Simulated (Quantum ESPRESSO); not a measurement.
Consider Bi2O3 (P-3m1).

```xyz
5
Lattice="3.8535 0.0000 0.0000 -1.9268 3.3372 0.0000 0.0000 0.0000 5.9273" Properties=species:S:1:pos:R:3 pbc="T T T"
Bi    0.0000    2.2248    1.4434
Bi    1.9268    1.1124    4.4839
O     0.0000    0.0000    0.0000
O     0.0000    2.2248    3.7432
O     1.9268    1.1124    2.1841
```

Absorber: atom 4, with 1 Bi at 2.30 Å and 3 Bi at 2.34 Å (tetrahedral, site symmetry 3m). Method: Quantum ESPRESSO XSpectra, LDA, full core hole (charged cell), 15-atom cell with 6.7 Å between holes, 4×4×4 k points, dipole transitions, Lorentzian half width 0.3 eV up to 4 eV, rising linearly to 2.5 eV at 25 eV (counted from xe0, 0.6 eV below the zero used here), without spin-orbit coupling.

Q: Predict the near-edge structure at the O K edge.

Main maxima up to 24 eV above the zero (height): 3.3 eV (3.14) and 13.6 eV (1.04). A K edge sees empty p states on the absorber. The total-energy difference plus the lowest empty eigenvalue puts the zero at 533.45 eV. One term is added: -8.83 eV, since the hole is spin-paired here and a spin-polarised one costs that much less in the free atom (computed apart). The photon energy is then 524.62 eV. The functional and the charged cell's background leave an error in such absolute values: in the free atom LDA prices this hole 4.1 eV below PBE (computed apart), and PBE is itself good to a few eV.

The O K spectrum (energy from the lowest empty level; intensity scaled to a mean of 1 over the first 20 eV; the points at xe0, where the cut of filled states can leave a spike, are interpolated; polarised curves are means over the symmetry-equivalent atoms):

```tsv
E (eV)	isotropic	ε ⊥ c	ε ∥ c
-2.0	0.05	0.05	0.05
-1.5	0.06	0.06	0.07
-1.0	0.08	0.08	0.09
-0.5	0.12	0.11	0.15
0.0	0.20	0.16	0.28
0.5	0.48	0.34	0.75
1.0	0.90	0.68	1.32
1.5	1.43	1.33	1.62
2.0	1.80	1.88	1.64
2.5	2.08	2.30	1.65
3.0	2.83	2.99	2.52
3.5	2.96	3.14	2.61
4.0	2.04	2.20	1.71
4.5	1.57	1.68	1.34
5.0	0.99	1.03	0.89
5.5	0.57	0.57	0.56
6.0	0.42	0.39	0.47
6.5	0.42	0.35	0.58
7.0	0.52	0.37	0.83
7.5	0.57	0.38	0.96
8.0	0.56	0.37	0.94
8.5	0.55	0.36	0.95
9.0	0.60	0.38	1.03
9.5	0.64	0.44	1.03
10.0	0.67	0.53	0.96
10.5	0.71	0.63	0.88
11.0	0.77	0.75	0.82
11.5	0.83	0.87	0.76
12.0	0.90	0.99	0.72
12.5	0.96	1.10	0.68
13.0	1.02	1.19	0.67
13.5	1.03	1.21	0.68
14.0	1.03	1.20	0.70
14.5	1.03	1.18	0.74
15.0	1.03	1.16	0.77
15.5	1.02	1.13	0.79
16.0	0.99	1.08	0.81
16.5	0.95	1.00	0.83
17.0	0.89	0.92	0.85
17.5	0.83	0.83	0.84
18.0	0.78	0.76	0.81
18.5	0.73	0.72	0.77
19.0	0.71	0.69	0.74
19.5	0.70	0.68	0.72
20.0	0.70	0.69	0.73
20.5	0.71	0.70	0.74
21.0	0.73	0.71	0.78
21.5	0.75	0.72	0.82
22.0	0.77	0.72	0.86
22.5	0.79	0.73	0.91
23.0	0.81	0.73	0.95
23.5	0.83	0.75	0.97
24.0	0.84	0.77	0.99
24.5	0.86	0.80	0.98
25.0	0.87	0.82	0.97
25.5	0.87	0.84	0.94
26.0	0.86	0.85	0.90
26.5	0.85	0.85	0.86
27.0	0.84	0.84	0.82
27.5	0.82	0.83	0.79
28.0	0.80	0.82	0.77
28.5	0.79	0.81	0.75
29.0	0.77	0.79	0.73
29.5	0.75	0.78	0.71
30.0	0.74	0.76	0.70
30.5	0.73	0.75	0.69
31.0	0.71	0.74	0.67
31.5	0.70	0.72	0.66
32.0	0.69	0.71	0.65
```

The crystal has 2 inequivalent O sites and not all are shown here, while a measurement adds them all. The structure is a computed Materials Project entry and may be a hypothetical form.

What the underlying runs cost (LDA, Bi2O3, cutoff 50 Ry), on shared hosts:

| program | run | atoms | k-mesh | core hole | hardware | wall time |
| --- | --- | --- | --- | --- | --- | --- |
| Quantum ESPRESSO's pw.x | SCF | 5 | 8×8×5 | – | 4 MPI ranks of Intel Xeon Platinum 8488C (Sapphire Rapids) | 27 s |
| Quantum ESPRESSO's pw.x | SCF | 15 | 4×4×4 | FCH | 4 MPI ranks of Intel Xeon Platinum 8488C (Sapphire Rapids) | 2.1 min |
| Quantum ESPRESSO's xspectra.x | a stored spectrum broadened anew | 15 | 4×4×4 | FCH | 1 thread of Intel Xeon Platinum 8488C (Sapphire Rapids) | 3.4 s |

Each time is that of one step. Some steps read the files of earlier runs, which need not all be listed here.

[Banner, clock and machine lines of the logs are left out without a mark of their own.]

[Logs are printed without paths, hosts, clocks, repeated set-up lines and the standing remarks that a program may print on its own settings, such as how far it seeks lower states.]

[Hosts, paths, dates, database ids (printed as entryN), source tags and the programs' standing remarks are cut or masked in the printed files.]

[Lists of maxima count a maximum above −3 eV only where it reaches 4 % of the highest in the window and stands out from its surroundings by 2 % of it (1.5 % where it reaches 55 %); shoulders and weaker maxima are passed over, and of the rest the first, up to two pre-edge ones and the few strongest are named.]

[This study's Quantum ESPRESSO runs used version 7.5.]
